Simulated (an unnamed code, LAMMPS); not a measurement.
# Charge trapping in glassy 57SiO2-36ZnO-7P2O5 (mol %) (128 atoms)

Aim: add and remove one electron in glassy 57SiO2-36ZnO-7P2O5 (mol %) (128 atoms), with atoms held and relaxed, and read trapping energy and localisation.

Method: Kohn-Sham DFT, RPBE, PAW (set soft_2), plane waves, in the unnamed code.

## Step 1: The structure

The cell holds 128 atoms: 25 Si, 16 Zn, 6 P and 81 O. Cell: a = 12.070 Å, b = 12.070 Å, c = 12.070 Å, α = 90.0°, β = 90.0°, γ = 90.0°. 128 atoms (25 Si, 16 Zn, 6 P, 81 O) placed at random at 2.93 g/cm³, melted at 4000 K for 10 ps at fixed volume with the Morse and Coulomb pair potential with partial charges (Pedone, Malavasi, Menziani, Cormack and Segre, J. Phys. Chem. B 110, 11780 (2006)). Quenched from 4000 K to 300 K at 25 K/ps and fixed volume, held 10 ps at zero pressure.

What the set-up can't give: The quench rate of 25 K/ps is many orders above laboratory rates, so the cell is likely richer in defects and strain than a real sample. The starting topology of bonds comes from the classical model, and needn't be the one that DFT or experiment would give. Only the Γ point is sampled, in a cell whose shortest periodic width is 12 Å.

## Step 2: Single point at the start

The forces at the start show how far the geometry lies from a minimum of this functional.

File input.yaml:

```yaml
crystal:
  lattice:
    - [12.06968, 0.0, 0.0]
    - [0.0, 12.06968, 0.0]
    - [0.0, 0.0, 12.06968]
  atoms:
    - { symbol: Si, position: [0.94396, 0.54834, 0.52642] }
    - { symbol: Si, position: [0.45441, 0.19107, 0.45244] }
    - { symbol: Si, position: [0.79898, 0.83368, 0.96949] }
    - { symbol: Si, position: [0.92209, 0.79594, 0.44836] }
    - { symbol: Si, position: [0.18035, 0.78526, 0.47698] }
    - { symbol: Si, position: [0.63432, 0.20199, 0.26824] }
    - { symbol: Si, position: [0.55773, 0.32236, 0.65085] }
    - { symbol: Si, position: [0.69785, 0.10037, 0.71295] }
    - { symbol: Si, position: [0.50209, 0.92524, 0.74958] }
    - { symbol: Si, position: [0.10642, 0.21147, 0.08885] }
    - { symbol: Si, position: [0.102, 0.09529, 0.70161] }
    - { symbol: Si, position: [0.32645, 0.09836, 0.83241] }
    - { symbol: Si, position: [0.51894, 0.08378, 0.09173] }
    - { symbol: Si, position: [0.03225, 0.88849, 0.85883] }
    - { symbol: Si, position: [0.86576, 0.48268, 0.08638] }
    - { symbol: Si, position: [0.4772, 0.52147, 0.79494] }
    - { symbol: Si, position: [0.03106, 0.29687, 0.83487] }
    - { symbol: Si, position: [0.15098, 0.53928, 0.36774] }
    - { symbol: Si, position: [0.20001, 0.97634, 0.04267] }
    - { symbol: Si, position: [0.18267, 0.73712, 0.73726] }
    - { symbol: Si, position: [0.08405, 0.11389, 0.44611] }
    - { symbol: Si, position: [0.13162, 0.485, 0.69629] }
    - { symbol: Si, position: [0.8575, 0.23414, 0.15379] }
    - { symbol: Si, position: [0.92567, 0.79803, 0.18908] }
    - { symbol: Si, position: [0.73235, 0.08214, 0.96587] }
    - { symbol: Zn, position: [0.70289, 0.88432, 0.58269] }
    - { symbol: Zn, position: [0.2627, 0.95746, 0.30765] }
    - { symbol: Zn, position: [0.30452, 0.34821, 0.26513] }
    - { symbol: Zn, position: [0.68215, 0.56629, 0.2623] }
    - { symbol: Zn, position: [0.8278, 0.13992, 0.47094] }
    - { symbol: Zn, position: [0.30664, 0.66192, 0.9304] }
    - { symbol: Zn, position: [0.34704, 0.2633, 0.02745] }
    [... 90 atom lines left out ...]
    - { symbol: O, position: [0.83125, 0.8751, 0.496] }
    - { symbol: O, position: [0.59806, 0.11723, 0.99023] }
    - { symbol: O, position: [0.09692, 0.06868, 0.5712] }
    - { symbol: O, position: [0.5946, 0.77569, 0.04372] }
    - { symbol: O, position: [0.37484, 0.52744, 0.87775] }
    - { symbol: O, position: [0.81669, 0.49262, 0.96277] }
kpoints:
  mp_grid: { grid: [1, 1, 1] }
hamiltonian:
  xc: rpbe
scf:
  occupations: { method: fixed }
output:
  forces: true
```

Command:

```console
$ dft run input.yaml --threads 4 --pin off --max-ram 8192MiB --backend cpu --events-out ev --progress --plain --runs-dir out
```

Numbers of over 12 decimals in the logs are rounded to 6 here.

The log of the run:

```text
Engine: dft, x86_64-unknown-linux-gnu
Pseudopotentials: kind: paw
Pseudopotential: Si, paw, valence charge 4, recommended cutoff 420 eV (normal), Si.paw
Pseudopotential: Zn, paw, valence charge 12, recommended cutoff 420 eV (normal), Zn.paw
Pseudopotential: P, paw, valence charge 5, recommended cutoff 420 eV (normal), P.paw
Pseudopotential: O, paw, valence charge 6, recommended cutoff 420 eV (normal), O.paw
[... 5 lines on functional and potentials left out ...]
Crystal: 128 atoms, lattice volume = 1758.277 Å³
Basis set: ecut = 420 eV, 34457 PW (Γ), exchange–correlation on 162×162×162 points (8 copies of the dense FFT grid, shifted against one another)
Bands: 532, of which v1, the nominal top of the filled ones, is band 404 counted from 1 (403 counted from 0)
Symmetry: 1 space group operations
Space group: P1 (ITA 1), of the structure as read, at distance tolerance 1.2e-4 Å
k-points: 1
[... 13 lines on functional and potentials left out ...]
Initial density: superposition of atomic densities (neutral atoms: chi_scale 0, normalization atom), corrected by the library's trained network
Initial wavefunctions: pseudopotential atomic-orbital guess
Functional: x = rpbe, c = pbe(β = 0.066725)
SCF iter   1: F=—  HF=-119901.005466 eV  |F-HF|=—  |Δ(HF+E_count)|=         —  Δρ=5.00e-3  dr2=4.31e-1  ethr=1.77e-3  ⟨swp⟩=5.0  Hψ=1826  notcnv=0  defer=122
preconditioner: auto → Resta (q_TF=auto, 2.397 Å⁻¹)  ε∞=3.6  [insulator: Δε(μ)=2.769 eV  Ē_g=15.516 eV  n_scr=436 (ndim 8)  ℏωp=25.2 eV  f_vac=0.183  ε∞_Penn≈3.6]
SCF iter   2: F=—  HF=-119900.922872 eV  |F-HF|=—  |Δ(HF+E_count)|=   8.26e-2  Δρ=2.24e-3  dr2=7.95e-2  ethr=5.33e-5  ⟨swp⟩=3.0  Hψ=879  notcnv=0  defer=126
SCF iter   3: F=—  HF=-119900.921044 eV  |F-HF|=—  |Δ(HF+E_count)|=   1.83e-3  Δρ=1.22e-3  dr2=2.85e-2  ethr=9.84e-6  ⟨swp⟩=3.0  Hψ=757  notcnv=0  defer=125
automatic band count: iteration 3 solves 531 bands in place of 532: the levels show a gap, and the empty bands left out lie too high to hold charge; the band table lists the bands solved (type scf.n_extra_bands for more)
SCF iter   4: F=—  HF=-119900.920282 eV  |F-HF|=—  |Δ(HF+E_count)|=   7.62e-4  Δρ=5.09e-4  dr2=4.14e-3  ethr=3.53e-6  ⟨swp⟩=3.0  Hψ=775  notcnv=0  defer=125
SCF iter   5: F=—  HF=-119900.919653 eV  |F-HF|=—  |Δ(HF+E_count)|=   6.29e-4  Δρ=1.82e-4  dr2=6.95e-4  ethr=5.12e-7  ⟨swp⟩=3.0  Hψ=751  notcnv=0  defer=125
SCF iter   6: F=—  HF=-119900.920149 eV  |F-HF|=—  |Δ(HF+E_count)|=   4.96e-4  Δρ=8.72e-5  dr2=1.12e-4  ethr=8.61e-8  ⟨swp⟩=3.0  Hψ=790  notcnv=0  defer=123
SCF iter   7: F=—  HF=-119900.920139 eV  |F-HF|=—  |Δ(HF+E_count)|=   1.00e-5  Δρ=3.16e-5  dr2=1.51e-5  ethr=1.38e-8  ⟨swp⟩=2.0  Hψ=800  notcnv=0  defer=121
SCF iter   8: F=—  HF=-119900.924670 eV  |F-HF|=—  |Δ(HF+E_count)|=   4.53e-3  Δρ=1.43e-5  dr2=3.04e-6  ethr=1.86e-9  ⟨swp⟩=3.0  Hψ=986  notcnv=0  defer=120
SCF iter   9: F=—  HF=-119900.924672 eV  |F-HF|=—  |Δ(HF+E_count)|=   1.58e-6  Δρ=7.97e-6  dr2=9.30e-7  ethr=3.76e-10  ⟨swp⟩=2.0  Hψ=800  notcnv=0  defer=120
SCF iter  10: F=-119900.924672 eV  HF=-119900.924672 eV  |F-HF|=1.90e-8  |Δ(HF+E_count)|=   1.12e-7  Δρ=2.01e-6  dr2=7.26e-8  ethr=1.24e-11  ⟨swp⟩=3.0  Hψ=1975  notcnv=0
SCF 1 converged in 10 iterations: F = -119900.924672 eV  dr2 = 7.26e-8
  greatest PAW one-centre occupation: 0.993 electrons in one spin orbital (limit 2), on the Zn atom at site 37 (counted from 0), in its partial waves of l = 2
SCF converged after 10 iterations
Free energy (F): -119900.924672 eV
Harris-Foulkes:  -119900.924672 eV  (|F-HF|=1.90e-8)
Internal energy: -119900.924672 eV  (E = F + TS)
E sigma→0 (E₀):  -119900.924672 eV
Fermi energy:    3.933640 eV
--- Per-component energies (eV) ---
  E_band       = -2812.288901
  E_kinetic    = 18158.616742
  E_local      = -81056.410030  (includes V_loc(G=0)·N_el)
  E_nonlocal   = 14537.169996
  E_hartree    = 32564.896444
  E_xc         = -9995.041890
  E_vxc        = -10040.135608  (∫ρ·V_xc dr)
  E_paw        = -58744.217498  (= ΣΔE_a)
  E_vpaw       = -9541.521834  (= ΣTr[D̂ρ^β])
  E_aug_tail   = 0.198915  (compensation charges beyond the density's cutoff)
  E_ewald      = -35362.477548
  E_core_change = -3.659804  (= ΣΔE_core)
  E_smearing   = -0.000000  (= −TS)
  E_closure    = 0.000000  (closes the sum)
  Σ components = -119900.924672   (vs F -119900.924672, Δ=0.00e0)
--- Forces (eV/Å), atoms counted from 1 ---
  atom   1  Si     2.71493197    -0.49544593    -2.07648379
  atom   2  Si    -0.32200928     4.03610862     0.16272316
  atom   3  Si     1.50329626     1.67537405    -0.29573416
  atom   4  Si     1.82916878    -0.13134644    -0.97971703
  atom   5  Si    -2.91502698    -2.04415073    -0.80489230
  atom   6  Si    -0.48330900     2.32553807    -2.60947679
  atom   7  Si     1.47940181    -3.45416754    -3.69754845
  atom   8  Si    -0.59210963    -0.51649222    -0.65800076
  atom   9  Si     1.28063690    -0.00479560     1.91262044
  atom  10  Si    -1.85831119     2.42338969    -3.56878400
  atom  11  Si     0.75641345    -2.10915535     1.21097788
  atom  12  Si    -1.35266985    -4.37099297     0.36101465
  atom  13  Si    -2.14620623    -1.48397728    -1.39476897
  atom  14  Si     0.94010328     1.72886618     0.43401474
[...]
atom 127  O     -0.57364720    -0.72535958     0.41422330
  atom 128  O     -0.03301180     1.03870471     0.07473382
  max |Σ_I F_I| component: 1.12e-4 eV/Å
```

Wall time 15 s (4 threads of Intel Xeon Platinum 8488C (Sapphire Rapids), shared host); peak memory 2.6 GiB; 56 s of CPU time.

Reading the cycles: dr2 is the Hartree energy of the density residual (eV), the measure of convergence; HF is the Harris–Foulkes estimate of the energy, which meets the free energy F at convergence.

The r.m.s. force at the start is 1.4 eV/Å.

## Step 3: Relaxation

The atoms are relaxed in the fixed cell, aiming at the force tolerance of the input.

File input.yaml:

```yaml
crystal:
  lattice:
    - [12.06968, 0.0, 0.0]
    - [0.0, 12.06968, 0.0]
    - [0.0, 0.0, 12.06968]
  atoms:
    [... the 128 atom lines of step 2 ...]
kpoints:
  mp_grid: { grid: [1, 1, 1] }
hamiltonian:
  xc: rpbe
scf:
  occupations: { method: fixed }
output:
  forces: true
relax:
  f_tol: 0.05
  max_steps: 120
```

The log of the run:

```text
[...]
Crystal: 128 atoms, lattice volume = 1758.277 Å³
Basis set: ecut = 420 eV, 34457 PW (Γ), exchange–correlation on 162×162×162 points (8 copies of the dense FFT grid, shifted against one another)
Bands: 532, of which v1, the nominal top of the filled ones, is band 404 counted from 1 (403 counted from 0)
Symmetry: 1 space group operations
[...]
k-points: 1
[...]
SCF iter   1: F=—  HF=-119901.005467 eV  |F-HF|=—  |Δ(HF+E_count)|=         —  Δρ=5.00e-3  dr2=4.31e-1  ethr=1.77e-3  ⟨swp⟩=5.0  Hψ=1826  notcnv=0  defer=122
[...]
SCF iter   7: F=-119900.924661 eV  HF=-119900.924668 eV  |F-HF|=6.49e-6  |Δ(HF+E_count)|=   1.09e-6  Δρ=3.13e-5  dr2=1.49e-5  ethr=7.74e-9  ⟨swp⟩=3.0  Hψ=1970  notcnv=0
SCF 1 converged in 7 iterations: F = -119900.924661 eV  dr2 = 1.49e-5
[...]
relax step   1: F+E_penalty+E_count = -119900.92466114 eV  Δ(F+E_penalty+E_count) = +0.000e0 eV  max|allowed force component| = 4.600e0 eV/Å  Δτ_max = 0.0000 Å  (7 SCF iters, dr2 threshold 6.25e-5 eV, accepted)
[... from here on, the SCF cycles and remarks between the steps are left out ...]
relax step   2: F+E_penalty+E_count = -119905.94908351 eV  Δ(F+E_penalty+E_count) = -5.024e0 eV  max|allowed force component| = 2.981e0 eV/Å  Δτ_max = 0.1378 Å  (7 SCF iters, dr2 threshold 1.00e-4 eV, accepted)
relax step   3: F+E_penalty+E_count = -119909.91698510 eV  Δ(F+E_penalty+E_count) = -3.968e0 eV  max|allowed force component| = 7.461e-1 eV/Å  Δτ_max = 0.1969 Å  (8 SCF iters, dr2 threshold 1.00e-4 eV, accepted)
relax step   4: F+E_penalty+E_count = -119910.63163570 eV  Δ(F+E_penalty+E_count) = -7.147e-1 eV  max|allowed force component| = 6.190e-1 eV/Å  Δτ_max = 0.2000 Å  (8 SCF iters, dr2 threshold 3.49e-5 eV, accepted)
relax step   5: F+E_penalty+E_count = -119910.86019125 eV  Δ(F+E_penalty+E_count) = -2.286e-1 eV  max|allowed force component| = 3.934e-1 eV/Å  Δτ_max = 0.0870 Å  (7 SCF iters, dr2 threshold 2.40e-5 eV, accepted)
relax step   6: F+E_penalty+E_count = -119910.96060504 eV  Δ(F+E_penalty+E_count) = -1.004e-1 eV  max|allowed force component| = 5.316e-1 eV/Å  Δτ_max = 0.2000 Å  (8 SCF iters, dr2 threshold 6.25e-5 eV, accepted)
relax step   7: F+E_penalty+E_count = -119911.10699686 eV  Δ(F+E_penalty+E_count) = -1.464e-1 eV  max|allowed force component| = 1.992e-1 eV/Å  Δτ_max = 0.0599 Å  (6 SCF iters, dr2 threshold 1.00e-4 eV, accepted)
relax step   8: F+E_penalty+E_count = -119911.19326894 eV  Δ(F+E_penalty+E_count) = -8.627e-2 eV  max|allowed force component| = 2.978e-1 eV/Å  Δτ_max = 0.2000 Å  (9 SCF iters, dr2 threshold 5.57e-6 eV, accepted)
relax step   9: F+E_penalty+E_count = -119911.16181052 eV  Δ(F+E_penalty+E_count) = +3.146e-2 eV  max|allowed force component| = 6.181e-1 eV/Å  Δτ_max = 0.2000 Å  (8 SCF iters, dr2 threshold 1.25e-5 eV, rejected (line search))
relax step  10: F+E_penalty+E_count = -119911.29897700 eV  Δ(F+E_penalty+E_count) = -1.057e-1 eV  max|allowed force component| = 1.460e-1 eV/Å  Δτ_max = 0.0964 Å  (11 SCF iters, accepted)
relax step  11: F+E_penalty+E_count = -119911.30756820 eV  Δ(F+E_penalty+E_count) = -8.591e-3 eV  max|allowed force component| = 1.512e-1 eV/Å  Δτ_max = 0.0878 Å  (8 SCF iters, dr2 threshold 5.12e-6 eV, accepted)
relax step  12: F+E_penalty+E_count = -119911.26739199 eV  Δ(F+E_penalty+E_count) = +4.018e-2 eV  max|allowed force component| = 3.508e-1 eV/Å  Δτ_max = 0.1500 Å  (8 SCF iters, dr2 threshold 5.49e-6 eV, rejected (line search))
relax step  13: F+E_penalty+E_count = -119911.33754956 eV  Δ(F+E_penalty+E_count) = -2.998e-2 eV  max|allowed force component| = 6.731e-2 eV/Å  Δτ_max = 0.0719 Å  (10 SCF iters, accepted)
relax step  14: F+E_penalty+E_count = -119911.34173275 eV  Δ(F+E_penalty+E_count) = -4.183e-3 eV  max|allowed force component| = 1.119e-1 eV/Å  Δτ_max = 0.0329 Å  (9 SCF iters, accepted)
relax step  15: F+E_penalty+E_count = -119911.34199526 eV  Δ(F+E_penalty+E_count) = -2.625e-4 eV  max|allowed force component| = 1.774e-1 eV/Å  Δτ_max = 0.1125 Å  (11 SCF iters, accepted)
relax step  16: F+E_penalty+E_count = -119911.35579859 eV  Δ(F+E_penalty+E_count) = -1.380e-2 eV  max|allowed force component| = 8.880e-2 eV/Å  Δτ_max = 0.1224 Å  (6 SCF iters, dr2 threshold 3.15e-5 eV, accepted)
relax step  17: F+E_penalty+E_count = -119911.34192375 eV  Δ(F+E_penalty+E_count) = +1.387e-2 eV  max|allowed force component| = 1.753e-1 eV/Å  Δτ_max = 0.2000 Å  (11 SCF iters, rejected (line search))
relax step  18: F+E_penalty+E_count = -119911.36696696 eV  Δ(F+E_penalty+E_count) = -1.117e-2 eV  max|allowed force component| = 1.102e-1 eV/Å  Δτ_max = 0.1000 Å  (10 SCF iters, accepted)
relax step  19: F+E_penalty+E_count = -119911.37814988 eV  Δ(F+E_penalty+E_count) = -1.118e-2 eV  max|allowed force component| = 7.037e-2 eV/Å  Δτ_max = 0.1000 Å  (7 SCF iters, dr2 threshold 3.04e-6 eV, accepted)
relax step  20: F+E_penalty+E_count = -119911.38453406 eV  Δ(F+E_penalty+E_count) = -6.384e-3 eV  max|allowed force component| = 9.485e-2 eV/Å  Δτ_max = 0.0784 Å  (9 SCF iters, accepted)
relax step  21: F+E_penalty+E_count = -119911.38863447 eV  Δ(F+E_penalty+E_count) = -4.100e-3 eV  max|allowed force component| = 1.136e-1 eV/Å  Δτ_max = 0.0274 Å  (6 SCF iters, dr2 threshold 3.67e-6 eV, accepted)
relax step  22: F+E_penalty+E_count = -119911.39417930 eV  Δ(F+E_penalty+E_count) = -5.545e-3 eV  max|allowed force component| = 1.391e-1 eV/Å  Δτ_max = 0.0527 Å  (6 SCF iters, dr2 threshold 1.29e-5 eV, accepted)
relax step  23: F+E_penalty+E_count = -119911.39927914 eV  Δ(F+E_penalty+E_count) = -5.100e-3 eV  max|allowed force component| = 1.523e-1 eV/Å  Δτ_max = 0.0556 Å  (6 SCF iters, dr2 threshold 1.93e-5 eV, accepted)
relax step  24: F+E_penalty+E_count = -119911.40514749 eV  Δ(F+E_penalty+E_count) = -5.868e-3 eV  max|allowed force component| = 1.590e-1 eV/Å  Δτ_max = 0.0826 Å  (6 SCF iters, dr2 threshold 2.32e-5 eV, accepted)
relax step  25: F+E_penalty+E_count = -119911.41006207 eV  Δ(F+E_penalty+E_count) = -4.915e-3 eV  max|allowed force component| = 1.488e-1 eV/Å  Δτ_max = 0.0499 Å  (5 SCF iters, dr2 threshold 2.53e-5 eV, accepted)
relax step  26: F+E_penalty+E_count = -119911.37228022 eV  Δ(F+E_penalty+E_count) = +3.778e-2 eV  max|allowed force component| = 3.825e-1 eV/Å  Δτ_max = 0.2000 Å  (8 SCF iters, dr2 threshold 1.94e-5 eV, rejected (line search))
relax step  27: F+E_penalty+E_count = -119911.41888174 eV  Δ(F+E_penalty+E_count) = -8.820e-3 eV  max|allowed force component| = 1.679e-1 eV/Å  Δτ_max = 0.1000 Å  (11 SCF iters, accepted)
relax step  28: F+E_penalty+E_count = -119911.42216190 eV  Δ(F+E_penalty+E_count) = -3.280e-3 eV  max|allowed force component| = 1.044e-1 eV/Å  Δτ_max = 0.0725 Å  (6 SCF iters, dr2 threshold 2.47e-5 eV, accepted)
relax step  29: F+E_penalty+E_count = -119911.42616737 eV  Δ(F+E_penalty+E_count) = -4.005e-3 eV  max|allowed force component| = 5.777e-2 eV/Å  Δτ_max = 0.0347 Å  (7 SCF iters, dr2 threshold 4.21e-6 eV, accepted)
relax step  30: F+E_penalty+E_count = -119911.42157476 eV  Δ(F+E_penalty+E_count) = +4.593e-3 eV  max|allowed force component| = 1.298e-1 eV/Å  Δτ_max = 0.0500 Å  (9 SCF iters, rejected (line search))
relax step  31: F+E_penalty+E_count = -119911.42758403 eV  Δ(F+E_penalty+E_count) = -1.417e-3 eV  max|allowed force component| = 4.541e-2 eV/Å  Δτ_max = 0.0243 Å  (9 SCF iters, accepted)
SCF converged after 9 iterations
Free energy (F): -119911.427584 eV
[...]
Internal energy: -119911.427584 eV  (E = F + TS)
E sigma→0 (E₀):  -119911.427584 eV
Fermi energy:    3.547360 eV
[...]
Σ components = -119911.427584   (vs F -119911.427584, Δ=0.00e0)
--- Forces (eV/Å), atoms counted from 1 ---
  atom   1  Si     0.01258526    -0.00555107    -0.00350328
  atom   2  Si    -0.00443401    -0.00613064     0.00226436
  atom   3  Si    -0.00390388    -0.00348903     0.01184287
  atom   4  Si     0.00361454     0.01088805    -0.01150535
[...]
atom 128  O     -0.00130796    -0.00607377    -0.01089734
  max |Σ_I F_I| component: 9.72e-5 eV/Å
--- Relaxed structure (31 steps of the walk, 26 accepted, 0 SCFs on fresh bases) ---
  F+E_penalty+E_count = -119911.42758403 eV   max|allowed force component| = 4.541e-2 eV/Å
  atoms:
    - { symbol: Si, position: [0.952352, 0.543468, 0.512713] }
    - { symbol: Si, position: [0.461369, 0.197070, 0.443410] }
    - { symbol: Si, position: [0.794123, 0.838089, 0.980268] }
    - { symbol: Si, position: [0.935162, 0.785740, 0.435449] }
[...]
- { symbol: O, position: [0.829424, 0.514071, 0.969135] }
```

It took 6.3 min on 4 threads; peak memory 2.6 GiB.

The relaxation converged after 31 steps, 10.5 eV below its start, with a largest force component of 0.045 eV/Å.

(Continued in part 2 of 4.)

[Logs are printed without paths, hosts, clocks, repeated set-up lines and the standing remarks that a program may print on its own settings, such as how far it seeks lower states.]

[Hosts, paths, dates, database ids (printed as entryN), source tags and the programs' standing remarks are cut or masked in the printed files.]
